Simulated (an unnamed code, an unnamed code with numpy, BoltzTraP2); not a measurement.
**RbLuS2: gap and masses at several levels of theory**

Which level of theory is worth its cost for the band edges of RbLuS2?

Method: DFT PBEsol, scalar-relativistic, plane waves, PAW, in the first sound run; inputs show where later runs differ, in the unnamed code.

## Step 1: The structure

Symmetry: R-3m, No. 166, trigonal system. Conventional cell: a = 3.991 Å, b = 3.991 Å, c = 22.838 Å, α = 90.00°, β = 90.00°, γ = 120.00°. Nearest to Rb lie 6 S at 3.29 Å. Lu has 6 S at 2.72 Å nearest. S has 3 Lu at 2.72 Å and 3 Rb at 3.29 Å nearest. Farther neighbours and most contacts between anions are not listed.

## Step 2: The cell as tabulated

The cell keeps its given size, so that the results do not carry the functional's error in volume. The ions relax in it.

Input file input.yaml:

```yaml
crystal:
  lattice:
    - [1.9955, 1.152102, 7.612667]
    - [-1.9955, 1.152102, 7.612667]
    - [0.0, -2.304205, 7.612667]
  atoms:
    - { symbol: Rb, position: [1.0, 0.0, 0.0] }
    - { symbol: Lu, position: [0.5, 0.5, 0.5] }
    - { symbol: S, position: [0.2303, 0.2303, 0.2303] }
    - { symbol: S, position: [0.7697, 0.7697, 0.7697] }
kpoints:
  mp_grid: { grid: [9, 9, 9] }
hamiltonian:
  xc: pbesol
scf:
  occupations: { method: gaussian, width: 0.02 }
output:
  forces: true
  stress: true
  eigenvalues: true
  populations: true
relax:
  adjacent_minimum: "off"
  f_tol: 0.001
  max_steps: 60
```

Run with:

```console
> dft run input.yaml --threads 2 --pin off --max-ram 5120MiB --backend cpu --events-out ev --progress --plain --runs-dir out
```

Numbers of over 12 decimals in the logs are rounded to 6 here.

The log of the run:

```text
[...]
atoms:
    - { symbol: Rb, position: [1.0, -5.551115123125783e-17, 0.0] }
    - { symbol: Lu, position: [0.5, 0.5, 0.5] }
    - { symbol: S, position: [0.229271, 0.229271, 0.229271] }
    - { symbol: S, position: [0.770729, 0.770729, 0.770729] }
--- Löwdin populations: 4 sites ---
  site symbol       q [e]
     0     Rb      8.2466
     1     Lu     24.4170
     2      S      6.5935
     3      S      6.5935
  spilling = 0.003247 (of n_electrons = 46.000000)
[key lines of the parts left out:]
SCF converged after 4 iterations
Free energy (F): -19605.665707 eV
Fermi energy:    8.117467 eV
P = ⅓ Tr σ = -1.7171 GPa (-17.171 kbar)
```

It took 31 s on 2 threads of Intel Xeon Platinum 8259CL at 2.50GHz (Skylake/Cascade Lake), shared host; peak memory 0.6 GiB; 61 s of CPU time.

Step by step:

```csv
step,energy less that of the first step (eV),largest force component (eV/Å)
1,0.0000,0.1990
2,0.0005,0.2096
3,-0.0047,0.0014
4,-0.0047,0.0014
5,-0.0047,0.0000
```

Relaxation step 2 was tried and not accepted.

Forces are held to the 12 operations that the run works with; a distortion that breaks them can't arise in this run.

The atoms that moved most (Å):

```csv
atom,dx,dy,dz,length
S4,0.000,0.000,0.023,0.023
S3,0.000,0.000,-0.023,0.023
```

Final coordinates:

```xyz
4
Lattice="1.9955 1.1521 7.6127 -1.9955 1.1521 7.6127 0.0000 -2.3042 7.6127" Properties=species:S:1:pos:R:3 pbc="T T T"
Rb    1.9955    1.1521    7.6127
Lu    0.0000    0.0000   11.4190
S     0.0000    0.0000    5.2361
S     0.0000    0.0000   17.6019
```

Numbers from this step:

* free energy: -19605.6657 eV
* pressure: -1.717 GPa
* energy per atom: -4901.4164 eV
* volume per atom: 26.25 Å³
* VBM k: 0, 0, 0
* CBM k: 0.1111, -0.4444, -0.4444
* gap on the ground-state mesh: 2.228 eV
* direct gap on the ground-state mesh: 2.960 eV

## Step 3: Effective masses

Central differences along 13 directions give the curvature at each extremum. Two step lengths are used, which the caption names.

Input file input.yaml:

```yaml
crystal:
  lattice:
    - [1.9954998884, 1.1521022311, 7.6126670252]
    - [-1.9954998884, 1.1521022311, 7.6126670252]
    - [0.0, -2.3042049622, 7.6126669496]
  atoms:
    - { symbol: Rb, position: [1.0, 0.0, 0.0] }
    - { symbol: Lu, position: [0.5, 0.5, 0.5] }
    - { symbol: S, position: [0.2292711957, 0.2292711957, 0.2292711957] }
    - { symbol: S, position: [0.7707288043, 0.7707288043, 0.7707288043] }
kpoints:
  mp_grid: { grid: [9, 9, 9] }
hamiltonian:
  xc: pbesol
scf:
  occupations: { method: gaussian, width: 0.01 }
  n_extra_bands: 10
output:
  eigenvalues: true
  eigenstates:
    kpoints:
      - [0.0, -0.5, -0.5]
      - [0.002540749, -0.502540749, -0.5]
      - [0.001466902, -0.498533098, -0.502933805]
      - [0.009692749, -0.490307251, -0.490307251]
      - [0.002833838, -0.500759325, -0.502074513]
      - [0.000759325, -0.502833838, -0.497925487]
      - [0.008650389, -0.494942773, -0.493146192]
      - [-0.005057227, -0.508650389, -0.506853808]
      [... 151 more points cut here ...]
checkpoint:
  read: start.run
  write: ck
  compress: false
  write_wavefunctions: false
  write_every: 100000
```

The log of the run:

```text
Warning: checkpoint.read: basis.xc_grid differs: saved 2, current 1 (points along each axis for each point of the dense box; where the key is left out runs that use forces, runs that use the stress, dielectric runs by a finite field, finite-displacement phonons, runs of phonons.displacement_patterns under a GGA or a meta-GGA, phonons by method: dfpt, dielectric runs by the response, runs on support functions, runs on [...]
[...]
--- Band table (eV; the first three rows and the last of 85) ---
  k-point 0: bands = [... 19 lower, 5.2423, 6.7455, 7.0035, 7.0035, 10.0419, 10.5916, 10.6515, 10.6515, ... 6 higher]
  k-point 1: bands = [... 19 lower, 5.2893, 6.4124, 6.7610, 6.8375, 10.3591, 10.4693, 10.9281, 11.1080, ... 6 higher]
  k-point 2: bands = [... 19 lower, 5.3989, 5.4793, 6.4968, 6.6687, 10.1256, 10.9958, 11.5268, 11.7983, ... 6 higher]
  k-point 84: bands = [... 19 lower, 5.3175, 6.2814, 6.4794, 6.7776, 10.3153, 10.9632, 10.9859, 11.3798, ... 6 higher]
[key lines of the parts left out:]
SCF converged after 2 iterations
Free energy (F): -19605.665760 eV
Fermi energy:    8.117544 eV
```

Wall time 16 s (2 threads); peak memory 0.58 GiB.

Numbers from this step:

| Item | Value |
| --- | --- |
| free energy | -19605.6658 eV |
| gap | 2.197 eV |
| least direct gap at the extrema | 2.989 eV |

Principal masses from central differences at 0.008 and 0.03 1/Å; none where several bands meet, where no mass tensor could be fitted or where the gap at the point is too small for a parabola. Band extrema:

```csv
band,point,k1,k2,k3,valleys in the zone,degeneracy,E - E_VBM (eV),direct gap there (eV),m1 (m_e),m2 (m_e),m3 (m_e),DOS mass of one valley (m_e),conductivity mass (m_e),non-parabolicity (1/eV)
conduction,F,0,-0.5,-0.5,3,1,2.197,2.989,0.294,0.496,1.73,0.632,0.5,-
conduction,Γ,0,0,0,1,1,3.038,3.038,0.27,0.388,0.388,0.344,0.338,-
valence,Γ,0,0,0,1,2,0,3.038,-,-,-,-,-,-
```

The refined gap is 2.197 eV, 31 meV under the value on the ground-state mesh, which misses an extremum. Spin–orbit coupling is left out, and with these heavy atoms it can move the edges and change the masses.

## Step 4: Self-consistent run, r2SCAN

The same cell under r2SCAN, with the cutoff that its files recommend.

This step: DFT r2SCAN, scalar-relativistic, plane waves, PAW (unnamed code).

input.yaml, the sections that differ from step 3:

```yaml
hamiltonian:
  xc: r2scan
scf:
  occupations: { method: gaussian, width: 0.01 }
output:
  forces: true
  stress: true
  eigenvalues: true
  populations: true
  write_density: true
  write_potential: true
  elf: true
  volumetric_format: npy
# crystal, kpoints: as in step 3
# checkpoint: removed
```

The log of the run:

```text
[...]
Crystal: 4 atoms, lattice volume = 105.010 Å³
Basis set: ecut = 500 eV, 2679 PW (Γ), FFT grids on a1−a2, a2, −a2+a3, exchange–correlation on 120×240×120 points (64 copies of the dense FFT grid, shifted against one another)
Bands: 28, of which v1, the nominal top of the filled ones, is band 23 counted from 1 (22 counted from 0)
Symmetry: 12 space group operations
[...]
k-point 2: bands = [... 19 lower, 5.2144, 5.3616, 6.3349, 6.5158, 10.5034, 11.4664, 11.9111, 12.1956, ... 1 higher]
  k-point 84: bands = [... 19 lower, 5.1376, 6.1740, 6.3350, 6.6156, 10.6891, 11.3303, 11.4171, 11.7847, ... 1 higher]
--- Löwdin populations: 4 sites ---
  site symbol       q [e]
     0     Rb      8.2317
     1     Lu     24.3118
     2      S      6.6589
     3      S      6.6589
  spilling = 0.003015 (of n_electrons = 46.000000)
[key lines of the parts left out:]
SCF converged after 7 iterations
Free energy (F): -19841.767421 eV
Fermi energy:    8.202912 eV
P = ⅓ Tr σ = -0.0809 GPa (-0.809 kbar)
```

It took 20 s on 2 threads; peak memory 0.86 GiB.

This step gave:

```
free energy                         : -19841.7674 eV
pressure                            : -0.08092 GPa
energy per atom                     : -4960.4419 eV
gap on the ground-state mesh        : 2.740 eV
direct gap on the ground-state mesh : 3.474 eV
```

At this level the gap is 2.74 eV on the k-mesh of the self-consistent run, which can miss the band edges.

## Step 5: Curvature at the band edges, r2SCAN

Input file input.yaml:

```yaml
crystal:
  lattice:
    - [1.9954998884, 1.1521022312, 7.6126670252]
    - [-1.9954998884, 1.1521022312, 7.6126670252]
    - [0.0, -2.3042049621, 7.6126669496]
  atoms:
    - { symbol: Rb, position: [1.0, 0.0, 0.0] }
    - { symbol: Lu, position: [0.5, 0.5, 0.5] }
    - { symbol: S, position: [0.2292711957, 0.2292711957, 0.2292711957] }
    - { symbol: S, position: [0.7707288043, 0.7707288043, 0.7707288043] }
kpoints:
  mp_grid: { grid: [9, 9, 9] }
hamiltonian:
  xc: r2scan
scf:
  occupations: { method: gaussian, width: 0.01 }
  n_extra_bands: 10
output:
  eigenvalues: true
  eigenstates:
    kpoints:
      - [0.0, -0.5, -0.5]
      - [0.002540749, -0.502540749, -0.5]
      - [0.001466902, -0.498533098, -0.502933805]
      - [0.009692749, -0.490307251, -0.490307251]
      - [0.002833838, -0.500759325, -0.502074513]
      - [0.000759325, -0.502833838, -0.497925487]
      - [0.008650389, -0.494942773, -0.493146192]
      - [-0.005057227, -0.508650389, -0.506853808]
      [... 98 more points cut here ...]
checkpoint:
  read: start.run
  write: ck
  compress: false
  write_wavefunctions: false
  write_every: 100000
```

The log of the run:

```text
Warning: checkpoint.read: basis.fft_grid_basis: the saved state records [[1, -1, 0], [0, 1, 0], [0, -1, 1]]; without it this run's FFT boxes would lie on [[1, 0, -1], [0, 1, -1], [0, 0, 1]]; this run lays them on the saved basis, on which the saved density and orbitals are stored
[...]
Crystal: 4 atoms, lattice volume = 105.010 Å³
[...]
--- Band table (eV; the first three rows and the last of 85) ---
  k-point 0: bands = [... 19 lower, 5.0650, 6.5902, 6.8329, 6.8329, 10.5426, 11.0137, 11.0137, 11.1048, ... 6 higher]
  k-point 1: bands = [... 19 lower, 5.1097, 6.2833, 6.6058, 6.6726, 10.7853, 10.8978, 11.2935, 11.5770, ... 6 higher]
  k-point 2: bands = [... 19 lower, 5.2144, 5.3616, 6.3349, 6.5158, 10.5035, 11.4664, 11.9111, 12.1957, ... 6 higher]
  k-point 84: bands = [... 19 lower, 5.1377, 6.1739, 6.3350, 6.6156, 10.6891, 11.3303, 11.4171, 11.7847, ... 6 higher]
[key lines of the parts left out:]
SCF converged after 2 iterations
Free energy (F): -19841.767421 eV
Fermi energy:    8.202922 eV
```

It took 22 s on 2 threads; peak memory 0.8 GiB; 43 s of CPU time.

Numbers from this step:

| Quantity | Value |
| --- | --- |
| gap | 2.708 eV |
| least direct gap at the extrema | 3.502 eV |

Principal masses from central differences at 0.008 and 0.03 1/Å; none where several bands meet, where no mass tensor could be fitted or where the gap at the point is too small for a parabola. Band extrema:

```csv
band,point,k1,k2,k3,valleys in the zone,degeneracy,E - E_VBM (eV),direct gap there (eV),m1 (m_e),m2 (m_e),m3 (m_e),DOS mass of one valley (m_e),conductivity mass (m_e),non-parabolicity (1/eV)
conduction,F,0,-0.5,-0.5,3,1,2.708,3.502,0.306,0.493,1.63,0.627,0.508,-
valence,Γ,0,0,0,1,2,0,3.71,-,-,-,-,-,-
```

The gap goes from 2.20 eV at the first level to 2.71 eV.

## Step 6: The levels side by side

This step: a comparison of the levels above (unnamed code with numpy post-processing).

Conductivity masses. Electrons: from the curvature at the edge. Holes: thermal values at 300 K, over all valleys and branches. CPU times add up the ground-state, band and mass runs of each level on shared hosts; where the first level's ground state is a relaxation, they do not compare like with like.

```csv
level,gap (eV),VBM,CBM,electron conductivity mass (mₑ),hole conductivity mass (mₑ),CPU (s)
"PBEsol, PAW",2.197,Γ,F,0.5,0.798,161
"r2SCAN, PAW",2.708,Γ,F,0.508,0.846,217
```

## Step 7: Outcome

| Item | Value |
| --- | --- |
| PBEsol, PAW | gap 2.20 eV, Γ to F, electron conductivity mass 0.5 mₑ |
| r2SCAN, PAW | gap 2.71 eV, Γ to F, electron conductivity mass 0.508 mₑ |

**Reading.** The electron mass moves less than the gap (0.5 to 0.51 mₑ), so the choice among these levels matters little for it. Every level here is semilocal, and such functionals tend to give gaps that are too small, so their spread is no measure of the error. All levels share one cell, so the differences come from the level of theory, with the cutoffs and files that go with it.

[Launcher and loader lines and one remark on files are left out of these logs.]

[Logs are printed without paths, hosts, clocks, repeated set-up lines and the standing remarks that a program may print on its own settings, such as how far it seeks lower states.]

[Hosts, paths, dates, database ids (printed as entryN), source tags and the programs' standing remarks are cut or masked in the printed files.]
